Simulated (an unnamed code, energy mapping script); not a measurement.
# Spin model of EuO from collinear orders, part 3 of 3

Aim: the exchange couplings of EuO from the energies of a few collinear orders, and the ordering temperature that they give.

PBEsol with U = 1.5 eV on Eu f, ortho-atomic projectors; plane waves, U on orthogonalised atomic orbitals unless named otherwise, collinear spin, no spin–orbit coupling.

So far. Step 9 (Order 6: uncompensated ++−, cell C of 6 atoms): The run ends ferrimagnetic, 32.91 meV a magnetic atom above the parallel order of its cell (energies taken at zero occupation width, not the printed F). Step 10 (Order 7: parallel, cell D of 6 atoms): The run ends ferromagnetic. For each magnetic atom its energy differs from the parallel run of the first cell by -0.09 meV, an error that one common reference would have brought in.

## 11. Run 8 (uncompensated ++−; cell D, 6 atoms)

This order reverses 6.67 of the 12 neighbours at 3.64 Å, 2.67 of the 6 neighbours at 5.14 Å and 8 of the 24 neighbours at 6.30 Å, counted for an average magnetic atom.

input.yaml reads:

```yaml
crystal:
  lattice:
    - [0.0, -2.57195, -2.57195]
    - [-5.1439, 0.0, 0.0]
    - [2.57195, 5.1439, -2.57195]
  atoms:
    - { symbol: Eu, position: [0.666666667, 0.666666667, 0.333333333], spin: 7.0 }
    - { symbol: Eu, position: [0.333333333, 0.333333333, 0.666666667], spin: 7.0 }
    - { symbol: Eu, position: [0.0, 0.0, 0.0], spin: -7.0 }
    - { symbol: O, position: [0.666666667, 0.166666667, 0.333333333] }
    - { symbol: O, position: [0.333333333, 0.833333333, 0.666666667] }
    - { symbol: O, position: [0.0, 0.5, 0.0] }
magnetization:
  spin_polarized: true
kpoints:
  mp_grid: { grid: [11, 11, 11] }
hamiltonian:
  xc: pbesol
  hubbard:
    sites:
      - { species: Eu, l: f, u_eff: 1.5 }
      - { site: 0, l: f, u_eff: 1.5, starting_ns: [{ spin: up, occupation_matrix: eu1_major }, { spin: down, occupation_matrix: eu1_minor }] }
      - { site: 1, l: f, u_eff: 1.5, starting_ns: [{ spin: up, occupation_matrix: eu1_major }, { spin: down, occupation_matrix: eu1_minor }] }
      - { site: 2, l: f, u_eff: 1.5, starting_ns: [{ spin: up, occupation_matrix: eu1_minor }, { spin: down, occupation_matrix: eu1_major }] }
    projectors: ortho-atomic
    occupation_matrices:
      eu1_major:
        matrix:
          - [0.961, 0.0, 0.0, 0.0, 0.0, 0.0, 0.0]
          - [0.0, 0.975, 0.0, 0.0, 0.0, 0.011, 0.0]
          - [0.0, 0.0, 0.975, 0.0, 0.0, 0.0, -0.011]
          - [0.0, 0.0, 0.0, 0.984, 0.0, 0.0, 0.0]
          - [0.0, 0.0, 0.0, 0.0, 0.968, 0.0, 0.0]
          - [0.0, 0.011, 0.0, 0.0, 0.0, 0.97, 0.0]
          - [0.0, 0.0, -0.011, 0.0, 0.0, 0.0, 0.97]
      eu1_minor:
        matrix:
          - [0.007, 0.0, 0.0, 0.0, 0.0, 0.0, 0.0]
          - [0.0, 0.004, 0.0, 0.0, 0.0, -0.002, 0.0]
          - [0.0, 0.0, 0.004, 0.0, 0.0, 0.0, 0.002]
          - [0.0, 0.0, 0.0, 0.002, 0.0, 0.0, 0.0]
          - [0.0, 0.0, 0.0, 0.0, 0.001, 0.0, 0.0]
          - [0.0, -0.002, 0.0, 0.0, 0.0, 0.005, 0.0]
          - [0.0, 0.0, 0.002, 0.0, 0.0, 0.0, 0.005]
scf:
  occupations: { method: fermi_dirac, width: 0.05 }
output:
  eigenvalues: true
```

Launch:

```console
$ dft run input.yaml --threads 4 --pin off --max-ram 8192MiB --backend cpu --events-out ev --progress --plain --runs-dir out
```

Numbers of over 12 decimals in the logs are rounded to 6 here.

Log:

```text
[...]
Crystal: 6 atoms, lattice volume = 102.080 Å³
Basis set: ecut = 420 eV, 2005 PW (Γ)
Bands: 54, of which v1, the nominal top of the filled ones, is band 35 counted from 1 (34 counted from 0)
Symmetry: 4 space group operations
k-points: 366 of 1331
[...]
Starting moments: Σ|m| = 21 μB on 3 of 6 sites
[...]
k-point 1 ↑: bands = [... 31 lower, 13.2241, 13.2847, 13.2860, 13.3493, 13.4663, 13.4984, 13.5516, 13.8938, ... 15 higher]
  k-point 2 ↑: bands = [... 31 lower, 13.2246, 13.2788, 13.2840, 13.3635, 13.4283, 13.4856, 13.5249, 14.2229, ... 15 higher]
  k-point 365 ↓: bands = [... 31 lower, 15.6364, 16.0273, 16.5912, 16.7473, 17.1008, 17.8427, 18.7389, 18.7596, ... 15 higher]
Occupation matrices written to <dir>
[key lines of the parts left out:]
SCF converged after 20 iterations
Magnetization: 6.9970 μB (37.9985 up, 31.0015 down)
Free energy (F): -27684.715350 eV
Fermi energy:    13.597682 eV
```

Wall time 2.1 min (4 threads of Arm Neoverse V2, shared host); peak memory 3.2 GiB; 7.8 min of CPU time.

The run ends ferrimagnetic, 46.38 meV a magnetic atom above the parallel order of its cell (energies taken at zero occupation width, not the printed F).

## 12. From energies to couplings

Each energy difference is a sum of couplings weighted by the pairs that the order reverses. A few near shells are fitted to the differences by least squares. Energies are those extrapolated to zero occupation width, not the free energies F.

The orders side by side; each is measured from the parallel order in the same cell and on the same mesh:

| order | atoms | energy (meV a magnetic atom) | moments (μB) | moments kept as typed | opposed neighbours at 3.64, 5.14, 6.30 Å |
| --- | --- | --- | --- | --- | --- |
| parallel in cell A | 4 | 0.00 | 6.66 | yes | 0, 0, 0 |
| compensated +− in cell A | 4 | 49.41 | 6.62 | yes | 6, 6, 12 |
| parallel in cell B | 4 | 0.00 | 6.66 | yes | 0, 0, 0 |
| compensated +− in cell B | 4 | 45.04 | 6.61 | yes | 8, 0, 16 |
| parallel in cell C | 6 | 0.00 | 6.66 | yes | 0, 0, 0 |
| uncompensated ++− in cell C | 6 | 32.91 | 6.61 to 6.63 | yes | 5.33, 1.33, 16 |
| parallel in cell D | 6 | 0.00 | 6.66 | yes | 0, 0, 0 |
| uncompensated ++− in cell D | 6 | 46.38 | 6.60 to 6.63 | yes | 6.67, 2.67, 8 |

The Heisenberg fit (each pair counts twice, positive J is ferromagnetic):

| pair | distance (Å) | neighbours | J (meV) |
| --- | --- | --- | --- |
| Eu–Eu | 3.64 | 12 | 3.07 |
| Eu–Eu | 5.14 | 6 | 1.30 |
| Eu–Eu | 6.30 | 24 | -0.114 |

Adding the shell at 7.27 Å gives 3.0, 1.3, -0.11 and 0.055 meV and a mean-field temperature of 327 K, an exact solve that tests nothing.

In mean field these couplings order at 324 K, at q = 0 (the pattern repeats with the chemical cell).

## 13. Ordering temperature by Monte Carlo

Mean field ignores fluctuations and overstates the ordering temperature, so the model is also sampled. The heat capacity peaks where order sets in.

Classical unit spins with these couplings on 8×8×8 copies of a cell that holds the lowest order (512 spins), heat-bath sweeps, cooled from random directions, 1009 sweeps to settle and 3027 measured at each temperature, averaged over 4 runs.

| T (K) | order along the lowest pattern | net moment | heat capacity (k_B a spin) |
| --- | --- | --- | --- |
| 38.9 | 0.95 | 0.95 | 1.03 |
| 66.5 | 0.91 | 0.91 | 1.08 |
| 108 | 0.85 | 0.85 | 1.15 |
| 135 | 0.80 | 0.80 | 1.23 |
| 163 | 0.75 | 0.75 | 1.40 |
| 204 | 0.64 | 0.64 | 1.70 |
| 232 | 0.54 | 0.54 | 1.89 |
| 246 | 0.47 | 0.47 | 2.10 |
| 260 | 0.37 | 0.37 | 2.25 |
| 287 | 0.19 | 0.19 | 0.91 |
| 329 | 0.11 | 0.11 | 0.37 |
| 356 | 0.10 | 0.10 | 0.27 |

The smoothed heat capacity peaks at 251 K.

## 14. Outcome

| Property | Result |
| --- | --- |
| lowest order tried | parallel |
| largest fitted value, Eu–Eu at 3.64 Å | 3.07 meV |
| ordering temperature, mean field | 324 K |
| heat-capacity peak, Monte Carlo | 251 K |

**Reading.** Of the orders tried, EuO prefers parallel moments under PBEsol+U (1.5 eV), and the heat capacity of the fitted model peaks near 251 K (Monte Carlo, classical spins). The largest fitted coupling is the Eu–Eu pair at 3.64 Å, ferromagnetic at 3.1 meV, across a ligand at about 90°. The orders also reverse pairs at 7.27 Å, which are not fitted, so the fitted values hold their part too. With 4 differences for 3 couplings the fit misses by 0.38 meV at most, a small part of the spread. In the fitted orders moments change by up to 0.90 % against the parallel run of the same cell, so their size stays put. Every order is gapless on its mesh at this level. In a metal exchange reaches farther, and a short model of fixed moments is less apt; where the compound is in fact an insulator, these couplings come from a wrongly metallic state. Monte Carlo puts the peak at 0.78 of the mean-field temperature, since mean field leaves out fluctuations. In tests on simple cubic and body-centred models such peaks lay 5 to 6 % under the bulk value. The parallel order holds 7 μB a magnetic atom, spin 3.5; the common factor (S+1)/S would raise the classical 251 K to 323 K, a correction that often overshoots. The classical value and the one scaled by (S+1)/S differ by a factor of 1.3, so closeness of either to the measured temperature is partly a matter of convention.

Calculation against experiment:

| quantity | measured | PBEsol+U (1.5 eV), Monte Carlo | PBEsol+U (1.5 eV), Monte Carlo × (S+1)/S |
| --- | --- | --- | --- |
| ordering temperature (spin model) (K) | 69 | 251 (+263.9 %) | 323 (+367.9 %) |

Measured values from arxiv:1611.07465 (2016).

How well it matches: The ordering temperature is off by +263.9 % at PBEsol+U (1.5 eV), Monte Carlo: a clear miss. No cell relaxation is part of this session.

[Logs and program files are shortened in this print: banners, set-up blocks, solver, clock and traceback lines can be left out without a mark of their own.]

[Logs are printed without paths, hosts, clocks, repeated set-up lines and the standing remarks that a program may print on its own settings, such as how far it seeks lower states.]

[Hosts, paths, dates, database ids (printed as entryN), source tags and the programs' standing remarks are cut or masked in the printed files.]

[Where a cell is said to come from a database of computed structures, the database is the Materials Project.]
